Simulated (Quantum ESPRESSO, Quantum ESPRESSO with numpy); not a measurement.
# Strain and the band edges of Rb2Te

Aim: how do the band edges of Rb2Te move and split under small strains? The cell was relaxed beforehand at this level; its volume lies 10.2 % under that of the starting entry.

Method: DFT LDA, scalar-relativistic, plane waves, GBRV ultrasoft pseudopotentials, in Quantum ESPRESSO 7.5.

Most raw output is cut from this account.

## (1) Set-up

Symmetry: Fm-3m, No. 225, cubic system. The conventional cell has a = 8.261 Å, b = 8.261 Å, c = 8.261 Å, α = 90.00°, β = 90.00°, γ = 90.00°. Rb has 4 Te at 3.58 Å nearest. Nearest to Te lie 8 Rb at 3.58 Å. Farther neighbours and most contacts between anions are not listed.

## (2) Ground state

The self-consistent density of the unstrained cell, on which its band runs build.

Contents of scf.in:

```
 &control
    calculation='scf',
    prefix='x',
    outdir='./tmp',
    pseudo_dir='./pseudo',
    tprnfor=.true.,
    tstress=.true.,
 /
 &system
    ibrav=0,
    nat=3,
    ntyp=2,
    ecutwfc=40.0,
    ecutrho=240.0,
    occupations='fixed',
    nbnd=14,
 /
 &electrons
    conv_thr=1.0d-12,
    mixing_beta=0.7,
    electron_maxstep=100,
 /
ATOMIC_SPECIES
 Rb     85.4678  Rb.upf
 Te    127.6000  Te.upf
CELL_PARAMETERS angstrom
     0.000000000    4.130512670    4.130512670
     4.130512670    0.000000000    4.130512670
     4.130512670    4.130512670    0.000000000
ATOMIC_POSITIONS crystal
 Rb     0.250000000   0.250000000   0.250000000
 Rb     0.750000000   0.750000000   0.750000000
 Te     0.000000000   0.000000000   0.000000000
K_POINTS automatic
 6 6 6 0 0 0
```

Command:

```bash
OMP_NUM_THREADS=1 mpirun -n 4 pw.x -nk 4 -in scf.in > scf.out
```

Run time: 9.4 s. Hardware: 4 MPI ranks of Intel Xeon Platinum 8488C (Sapphire Rapids), shared host; peak memory 0.16 GiB.

Numbers from this step:

* free energy: -1813.5293 eV
* energy per atom: -604.5098 eV
* volume per atom: 46.98 Å³
* pressure: 0 GPa
* gap on the ground-state mesh: 1.808 eV

At this level the gap is 1.81 eV on the k-mesh of the self-consistent run, which can miss the band edges.

## (3) Effective masses

Central differences along 13 directions give the curvature at each extremum. Two step lengths are used, which the caption names.

Contents of bands.in:

```
 &control
  verbosity = 'high'
    calculation='bands',
    prefix='x',
    outdir='./tmp',
    pseudo_dir='./pseudo',
 /
 &system
  nbnd = 21
    ibrav=0,
    nat=3,
    ntyp=2,
    ecutwfc=40.0,
    ecutrho=240.0,
    occupations='fixed',
 /
 &electrons
  diago_full_acc = .true.
  diago_thr_init = 1.0d-9
    conv_thr=1.0d-12,
    mixing_beta=0.7,
    electron_maxstep=100,
 /
ATOMIC_SPECIES
 Rb     85.4678  Rb.upf
 Te    127.6000  Te.upf
CELL_PARAMETERS angstrom
     0.000000000    4.130512670    4.130512670
     4.130512670    0.000000000    4.130512670
     4.130512670    4.130512670    0.000000000
ATOMIC_POSITIONS crystal
 Rb     0.250000000   0.250000000   0.250000000
 Rb     0.750000000   0.750000000   0.750000000
 Te     0.000000000   0.000000000   0.000000000
K_POINTS crystal
 159
   0.000000000  0.000000000  0.000000000 1
   0.000000000  0.005259132  0.005259132 1
   0.005259132  0.000000000  0.005259132 1
   0.005259132  0.005259132  0.000000000 1
   0.003718768  0.003718768  0.007437536 1
  -0.003718768  0.003718768  0.000000000 1
   0.003718768  0.007437536  0.003718768 1
  -0.003718768  0.000000000  0.003718768 1
      [... 151 more points cut here ...]
```

Command:

```bash
OMP_NUM_THREADS=1 mpirun -n 4 pw.x -nk 4 -in bands.in > bands.out
```

It took 34 s on 4 MPI ranks; peak memory 0.11 GiB.

Numbers from this step:

- gap: 1.808 eV
- least direct gap at the extrema: 2.128 eV

Principal masses from central differences at 0.008 and 0.03 1/Å; none where several bands meet, where no mass tensor could be fitted or where the gap at the point is too small for a parabola; 0.04 and 0.08 1/Å away from Γ, extrapolated to zero step, since the plane-wave count jumps with k. Band extrema:

```tsv
band	point	k1	k2	k3	valleys in the zone	degeneracy	E - E_VBM (eV)	direct gap there (eV)	m1 (m_e)	m2 (m_e)	m3 (m_e)	DOS mass of one valley (m_e)	conductivity mass (m_e)	non-parabolicity (1/eV)
conduction	Γ	0	0	0	1	1	1.808	2.128	0.277	0.277	0.277	0.277	0.277	-
conduction	X	0	0.5	0.5	3	1	2.792	2.792	0.621	1.54	1.54	1.14	1.03	-
valence	X	0	0.5	0.5	3	2	0	2.792	-	-	-	-	-	-
```

The refined gap is 1.808 eV, within a few meV of the value on the ground-state mesh. Spin–orbit coupling is left out, and with these heavy atoms it can move the edges and change the masses.

## (4) Ground state of the strained cell: uniform, +1 %

Uniform scaling of the cell gives the volume potentials and the stiffness against it.

The cell differs from the one that the last finished run ended in (a 5.841 → 5.900 Å, b 5.841 → 5.900 Å, c 5.841 → 5.900 Å).

scf.in: that of step 2 with these lines changed.

```diff
@@ -18,3 +18,3 @@
  &electrons
-    conv_thr=1.0d-12,
+    conv_thr=1.0d-10,
     mixing_beta=0.7,
@@ -26,5 +26,5 @@
 CELL_PARAMETERS angstrom
-     0.000000000    4.130512670    4.130512670
-     4.130512670    0.000000000    4.130512670
-     4.130512670    4.130512670    0.000000000
+     0.000000000    4.171817797    4.171817797
+     4.171817797    0.000000000    4.171817797
+     4.171817797    4.171817797    0.000000000
 ATOMIC_POSITIONS crystal
@@ -34,2 +34,2 @@
 K_POINTS automatic
- 6 6 6 0 0 0
+ 4 4 4 0 0 0
```

Command:

```bash
OMP_NUM_THREADS=1 mpirun -n 4 pw.x -nk 4 -in scf.in > scf.out
```

Elapsed: 6.2 s, on 4 MPI ranks; peak memory 0.16 GiB.

The run ends at a pressure of -0.42 GPa.

## (5) Strained cell: uniform, +1 %

The levels at the band extrema in this cell.

Contents of bands.in:

```
 &control
  verbosity = 'high'
    calculation='bands',
    prefix='x',
    outdir='./tmp',
    pseudo_dir='./pseudo',
 /
 &system
  nbnd = 19
    ibrav=0,
    nat=3,
    ntyp=2,
    ecutwfc=40.0,
    ecutrho=240.0,
    occupations='fixed',
 /
 &electrons
  diago_full_acc = .true.
  diago_thr_init = 1.0d-9
    conv_thr=1.0d-10,
    mixing_beta=0.7,
    electron_maxstep=100,
 /
ATOMIC_SPECIES
 Rb     85.4678  Rb.upf
 Te    127.6000  Te.upf
CELL_PARAMETERS angstrom
     0.000000000    4.171817797    4.171817797
     4.171817797    0.000000000    4.171817797
     4.171817797    4.171817797    0.000000000
ATOMIC_POSITIONS crystal
 Rb     0.250000000   0.250000000   0.250000000
 Rb     0.750000000   0.750000000   0.750000000
 Te     0.000000000   0.000000000   0.000000000
K_POINTS crystal
 4
   0.000000000  0.000000000  0.000000000 1
   0.000000000  0.500000000  0.500000000 1
   0.500000000  0.000000000  0.500000000 1
   0.500000000  0.500000000  0.000000000 1
```

Command:

```bash
OMP_NUM_THREADS=1 mpirun -n 4 pw.x -nk 4 -in bands.in > bands.out
```

It took 3 s on 4 MPI ranks; peak memory 0.16 GiB; 11 s of CPU time.

From the highest filled level of the list; bands 1 to 12 are filled. Levels at the listed points:

```tsv
k1	k2	k3	band 10 (eV)	band 11 (eV)	band 12 (eV)	band 13 (eV)	band 14 (eV)	band 15 (eV)
0	0	0	-0.2844	-0.2844	-0.2844	1.763	4.209	4.209
0	0.5	0.5	-0.8991	0	0	2.808	3.836	5.257
0.5	0	0.5	-0.8991	0	0	2.808	3.836	5.257
0.5	0.5	0	-0.8991	0	0	2.808	3.836	5.257
```

## (6) Ground state of the strained cell: uniform, -1 %

The same strain reversed: the difference of the two runs gives the linear term.

The cell differs from the one that the last finished run ended in (a 5.900 → 5.783 Å, b 5.900 → 5.783 Å, c 5.900 → 5.783 Å).

scf.in: that of step 4 with these lines changed.

```diff
@@ -26,5 +26,5 @@
 CELL_PARAMETERS angstrom
-     0.000000000    4.171817797    4.171817797
-     4.171817797    0.000000000    4.171817797
-     4.171817797    4.171817797    0.000000000
+     0.000000000    4.089207543    4.089207543
+     4.089207543    0.000000000    4.089207543
+     4.089207543    4.089207543    0.000000000
 ATOMIC_POSITIONS crystal
```

Command:

```bash
OMP_NUM_THREADS=1 mpirun -n 4 pw.x -nk 4 -in scf.in > scf.out
```

Elapsed: 5.7 s, on 4 MPI ranks; peak memory 0.16 GiB.

The run ends at a pressure of 0.49 GPa.

## (7) Strained cell: uniform, -1 %

bands.in: that of step 5 with these lines changed.

```diff
@@ -27,5 +27,5 @@
 CELL_PARAMETERS angstrom
-     0.000000000    4.171817797    4.171817797
-     4.171817797    0.000000000    4.171817797
-     4.171817797    4.171817797    0.000000000
+     0.000000000    4.089207543    4.089207543
+     4.089207543    0.000000000    4.089207543
+     4.089207543    4.089207543    0.000000000
 ATOMIC_POSITIONS crystal
```

Command:

```bash
OMP_NUM_THREADS=1 mpirun -n 4 pw.x -nk 4 -in bands.in > bands.out
```

Wall time 2.6 s (4 MPI ranks); peak memory 0.16 GiB; 9.3 s of CPU time.

From the highest filled level of the list; bands 1 to 12 are filled. Levels at the listed points:

```tsv
k1	k2	k3	band 10 (eV)	band 11 (eV)	band 12 (eV)	band 13 (eV)	band 14 (eV)	band 15 (eV)
0	0	0	-0.36	-0.36	-0.36	1.852	4.171	4.171
0	0.5	0.5	-0.9868	0	0	2.772	3.892	5.272
0.5	0	0.5	-0.9868	0	0	2.772	3.892	5.272
0.5	0.5	0	-0.9868	0	0	2.772	3.892	5.272
```

## (8) Ground state of the strained cell: along z, +1 %

A stretch along z lowers the symmetry: it can split degenerate edges and shift valleys on the z axis against those on x and y.

The cell differs from the one that the last finished run ended in (a 5.783 → 5.871 Å, b 5.783 → 5.871 Å, c 5.783 → 5.841 Å, γ 60.0 → 59.7°).

scf.in: that of step 6 with these lines changed.

```diff
@@ -26,5 +26,5 @@
 CELL_PARAMETERS angstrom
-     0.000000000    4.089207543    4.089207543
-     4.089207543    0.000000000    4.089207543
-     4.089207543    4.089207543    0.000000000
+     0.000000000    4.130512670    4.171817797
+     4.130512670    0.000000000    4.171817797
+     4.130512670    4.130512670    0.000000000
 ATOMIC_POSITIONS crystal
```

Command:

```bash
OMP_NUM_THREADS=1 mpirun -n 4 pw.x -nk 4 -in scf.in > scf.out
```

Run time: 7.7 s. Hardware: 4 MPI ranks; peak memory 0.16 GiB.

The run ends at a pressure of -0.15 GPa.

## (9) Strained cell: along z, +1 %

bands.in: that of step 7 with these lines changed.

```diff
@@ -27,5 +27,5 @@
 CELL_PARAMETERS angstrom
-     0.000000000    4.089207543    4.089207543
-     4.089207543    0.000000000    4.089207543
-     4.089207543    4.089207543    0.000000000
+     0.000000000    4.130512670    4.171817797
+     4.130512670    0.000000000    4.171817797
+     4.130512670    4.130512670    0.000000000
 ATOMIC_POSITIONS crystal
```

Command:

```bash
OMP_NUM_THREADS=1 mpirun -n 4 pw.x -nk 4 -in bands.in > bands.out
```

Elapsed: 3.2 s, on 4 MPI ranks; peak memory 0.16 GiB; 12 s of CPU time.

From the highest filled level of the list; bands 1 to 12 are filled. Levels at the listed points:

```tsv
k1	k2	k3	band 10 (eV)	band 11 (eV)	band 12 (eV)	band 13 (eV)	band 14 (eV)	band 15 (eV)
0	0	0	-0.3221	-0.3123	-0.3123	1.785	4.173	4.208
0	0.5	0.5	-0.9297	-0.0152	-0.008	2.796	3.837	5.262
0.5	0	0.5	-0.9297	-0.0152	-0.008	2.796	3.837	5.262
0.5	0.5	0	-0.945	0	0	2.777	3.868	5.24
```

## (10) Ground state of the strained cell: along z, -1 %

The cell differs from the one that the last finished run ended in (a 5.871 → 5.812 Å, b 5.871 → 5.812 Å, α 60.2 → 59.8°, β 60.2 → 59.8°, γ 59.7 → 60.3°).

scf.in: that of step 8 with these lines changed.

```diff
@@ -26,4 +26,4 @@
 CELL_PARAMETERS angstrom
-     0.000000000    4.130512670    4.171817797
-     4.130512670    0.000000000    4.171817797
+     0.000000000    4.130512670    4.089207543
+     4.130512670    0.000000000    4.089207543
      4.130512670    4.130512670    0.000000000
```

Command:

```bash
OMP_NUM_THREADS=1 mpirun -n 4 pw.x -nk 4 -in scf.in > scf.out
```

It took 7.6 s on 4 MPI ranks; peak memory 0.16 GiB.

The run ends at a pressure of 0.15 GPa.

## (11) Strained cell: along z, -1 %

bands.in: that of step 9 with these lines changed.

```diff
@@ -27,4 +27,4 @@
 CELL_PARAMETERS angstrom
-     0.000000000    4.130512670    4.171817797
-     4.130512670    0.000000000    4.171817797
+     0.000000000    4.130512670    4.089207543
+     4.130512670    0.000000000    4.089207543
      4.130512670    4.130512670    0.000000000
```

Command:

```bash
OMP_NUM_THREADS=1 mpirun -n 4 pw.x -nk 4 -in bands.in > bands.out
```

Elapsed: 2.9 s, on 4 MPI ranks; peak memory 0.16 GiB; 10 s of CPU time.

From the highest filled level of the list; bands 1 to 12 are filled. Levels at the listed points:

```tsv
k1	k2	k3	band 10 (eV)	band 11 (eV)	band 12 (eV)	band 13 (eV)	band 14 (eV)	band 15 (eV)
0	0	0	-0.3437	-0.3437	-0.3342	1.815	4.16	4.197
0	0.5	0.5	-0.9689	-0.0074	0	2.772	3.877	5.252
0.5	0	0.5	-0.9689	-0.0074	0	2.772	3.877	5.252
0.5	0.5	0	-0.9536	-0.0151	-0.0151	2.792	3.846	5.277
```

## (12) Ground state of the strained cell: shear along [111], +1 %

A shear along [111] gives the trigonal potential and C44. The ions follow it, since the sublattices can shift against each other.

The cell differs from the one that the last finished run ended in (a 5.812 → 5.900 Å, b 5.812 → 5.900 Å, c 5.841 → 5.900 Å, α 59.8 → 58.7°, β 59.8 → 58.7°, γ 60.3 → 58.7°).

Contents of relax.in:

```
 &control
    calculation='relax',
    prefix='x',
    outdir='./tmp',
    pseudo_dir='./pseudo',
    tprnfor=.true.,
    tstress=.true.,
    forc_conv_thr=1.5d-04,
    etot_conv_thr=1.0d-06,
    nstep=40,
 /
 &system
    ibrav=0,
    nat=3,
    ntyp=2,
    ecutwfc=40.0,
    ecutrho=240.0,
    occupations='fixed',
    nbnd=14,
 /
 &electrons
    conv_thr=1.0d-10,
    mixing_beta=0.7,
    electron_maxstep=100,
 /
 &ions
 /
ATOMIC_SPECIES
 Rb     85.4678  Rb.upf
 Te    127.6000  Te.upf
CELL_PARAMETERS angstrom
     0.082610253    4.171817797    4.171817797
     4.171817797    0.082610253    4.171817797
     4.171817797    4.171817797    0.082610253
ATOMIC_POSITIONS crystal
 Rb     0.250000000   0.250000000   0.250000000
 Rb     0.750000000   0.750000000   0.750000000
 Te     0.000000000   0.000000000   0.000000000
K_POINTS automatic
 4 4 4 0 0 0
```

Command:

```bash
OMP_NUM_THREADS=1 mpirun -n 4 pw.x -nk 4 -in relax.in > relax.out
```

It took 41 s on 4 MPI ranks; peak memory 0.16 GiB.

The relaxation ends 0.7 meV an atom lower, with a largest force of 4.1e-5 eV/Å.

## (13) Strained cell: shear along [111], +1 %

bands.in: that of step 11 with these lines changed.

```diff
@@ -23,3 +23,3 @@
  /
-ATOMIC_SPECIES
+ ATOMIC_SPECIES
  Rb     85.4678  Rb.upf
@@ -27,8 +27,8 @@
 CELL_PARAMETERS angstrom
-     0.000000000    4.130512670    4.089207543
-     4.130512670    0.000000000    4.089207543
-     4.130512670    4.130512670    0.000000000
+     0.082610253    4.171817797    4.171817797
+     4.171817797    0.082610253    4.171817797
+     4.171817797    4.171817797    0.082610253
 ATOMIC_POSITIONS crystal
- Rb     0.250000000   0.250000000   0.250000000
- Rb     0.750000000   0.750000000   0.750000000
+ Rb     0.247655427   0.247655427   0.247655427
+ Rb     0.752344573   0.752344573   0.752344573
  Te     0.000000000   0.000000000   0.000000000
```

Command:

```bash
OMP_NUM_THREADS=1 mpirun -n 4 pw.x -nk 4 -in bands.in > bands.out
```

Run time: 3 s. Hardware: 4 MPI ranks; peak memory 0.16 GiB; 11 s of CPU time.

From the highest filled level of the list; bands 1 to 12 are filled. Levels at the listed points:

```tsv
k1	k2	k3	band 10 (eV)	band 11 (eV)	band 12 (eV)	band 13 (eV)	band 14 (eV)	band 15 (eV)
0	0	0	-0.3705	-0.3153	-0.3153	1.791	4.181	4.181
0	0.5	0.5	-0.956	-0.0304	0	2.776	3.849	5.252
0.5	0	0.5	-0.956	-0.0304	0	2.776	3.849	5.252
0.5	0.5	0	-0.956	-0.0304	0	2.776	3.849	5.252
```

## (14) Ground state of the strained cell: shear along [111], -1 %

The cell differs from the one that the last finished run ended in (a 5.900 → 5.784 Å, b 5.900 → 5.784 Å, c 5.900 → 5.784 Å, α 58.7 → 61.3°, β 58.7 → 61.3°, γ 58.7 → 61.3°).

relax.in: that of step 12 with these lines changed.

```diff
@@ -31,5 +31,5 @@
 CELL_PARAMETERS angstrom
-     0.082610253    4.171817797    4.171817797
-     4.171817797    0.082610253    4.171817797
-     4.171817797    4.171817797    0.082610253
+    -0.082610253    4.089207543    4.089207543
+     4.089207543   -0.082610253    4.089207543
+     4.089207543    4.089207543   -0.082610253
 ATOMIC_POSITIONS crystal
```

Command:

```bash
OMP_NUM_THREADS=1 mpirun -n 4 pw.x -nk 4 -in relax.in > relax.out
```

The job ended after 39 s (4 MPI ranks; peak memory 0.16 GiB).

The relaxation ends 0.9 meV an atom lower, with a largest force of 8.9e-5 eV/Å.

## (15) Strained cell: shear along [111], -1 %

bands.in: that of step 13 with these lines changed.

```diff
@@ -27,8 +27,8 @@
 CELL_PARAMETERS angstrom
-     0.082610253    4.171817797    4.171817797
-     4.171817797    0.082610253    4.171817797
-     4.171817797    4.171817797    0.082610253
+    -0.082610253    4.089207543    4.089207543
+     4.089207543   -0.082610253    4.089207543
+     4.089207543    4.089207543   -0.082610253
 ATOMIC_POSITIONS crystal
- Rb     0.247655427   0.247655427   0.247655427
- Rb     0.752344573   0.752344573   0.752344573
+ Rb     0.252745349   0.252745349   0.252745349
+ Rb     0.747254651   0.747254651   0.747254651
  Te     0.000000000   0.000000000   0.000000000
```

Command:

```bash
OMP_NUM_THREADS=1 mpirun -n 4 pw.x -nk 4 -in bands.in > bands.out
```

Run time: 2.9 s. Hardware: 4 MPI ranks; peak memory 0.16 GiB.

From the highest filled level of the list; bands 1 to 12 are filled. Levels at the listed points:

```tsv
k1	k2	k3	band 10 (eV)	band 11 (eV)	band 12 (eV)	band 13 (eV)	band 14 (eV)	band 15 (eV)
0	0	0	-0.3522	-0.3522	-0.2976	1.79	4.181	4.181
0	0.5	0.5	-0.9563	-0.0315	0	2.776	3.849	5.251
0.5	0	0.5	-0.9563	-0.0315	0	2.776	3.849	5.251
0.5	0.5	0	-0.9563	-0.0315	0	2.776	3.849	5.251
```

## (16) Deformation potentials

Levels of different cells share no zero. Differences between bands need none; single edges are taken against the potential at the nuclei and a deep semicore band.

This step: DFT LDA, scalar-relativistic, plane waves, GBRV ultrasoft pseudopotentials (Quantum ESPRESSO with numpy post-processing).

Numbers from this step:

* bulk modulus: 15.2 GPa
* conduction volume potential: -0.288 eV, from the deepest semicore band
* valence volume potential: 1.187 eV, from the deepest semicore band
* C11: 23.4 GPa
* C12: 11 GPa
* C44: 5.6 GPa
* effective acoustic potentials: 0.29 eV, electrons, as the scattering model takes them: the volume part, with a shear part where a uniaxial potential or b and d were obtained; below cubic symmetry the r.m.s. over the strain directions that were run, each counted once
* volume deformation potential of the gap: -1.475 eV, dE_gap/dlnV
* pressure coefficient of the gap: 97 meV/GPa

Central differences at +-0.01; hydro per unit volume strain; trig: xy = yz = xz; mean over a degenerate set; potential at the nuclei: smooth potential under a Gaussian of 0.2 Å, mean over atoms; neither reference gives absolute potentials. Deformation, by row:

```tsv
strain	band	point	kx (Å⁻¹)	ky (Å⁻¹)	kz (Å⁻¹)	dE/d(strain), from the electrostatic potential at the nuclei (eV)	the same from the deepest semicore band (eV)	lowest branch less the mean (eV)	highest branch less the mean (eV)
hydro	conduction	Γ	0	0	0	-0.339	-0.288	-	-
hydro	valence	X	-0.761	0	0	1.136	1.187	0	0
zz	conduction	Γ	0	0	0	-0.339	-0.289	-	-
zz	valence	X	-0.761	0	0	0.754	0.805	-0.366	0.366
zz	valence	X	0	0	-0.761	1.904	1.954	0	0
trig	conduction	Γ	0	0	0	-0.01	-0.014	-	-
trig	valence	X	-0.761	0	0	-0.004	-0.008	-1.548	1.548
```

One per cent more volume, by uniform scaling, moves the gap of 1.81 eV by -15 meV.

## (17) Summary of results

```yaml
bulk_modulus: 15.2 GPa
conduction_volume_potential: -0.288 eV, from the deepest semicore band
valence_volume_potential: 1.187 eV, from the deepest semicore band
c11: 23.4 GPa
c12: 11 GPa
c44: 5.6 GPa
effective_acoustic_potentials: 0.29 eV, electrons, as the scattering model takes them: the volume part, with a shear part where a uniaxial potential or b and d were obtained; below cubic symmetry the r.m.s. over the strain directions that were run, each counted once
volume_deformation_potential_of_the_gap: -1.475 eV, dE_gap/dlnV
pressure_coefficient_of_the_gap: 97 meV/GPa
```

The gap changes by -1.48 eV per unit of uniform volume strain, and by 97 meV per GPa of hydrostatic pressure. Uniform shrinking of the cell opens the gap. Differences between bands need no reference. Shifts of a single edge depend on the reference, and neither one used here is absolute. Spin–orbit coupling is left out, which can shift and split bands of the heavier elements.

[Launcher and loader lines and one remark on files are left out of these logs.]

[Logs are printed without paths, hosts, clocks, repeated set-up lines and the standing remarks that a program may print on its own settings, such as how far it seeks lower states.]

[Hosts, paths, dates, database ids (printed as entryN), source tags and the programs' standing remarks are cut or masked in the printed files.]
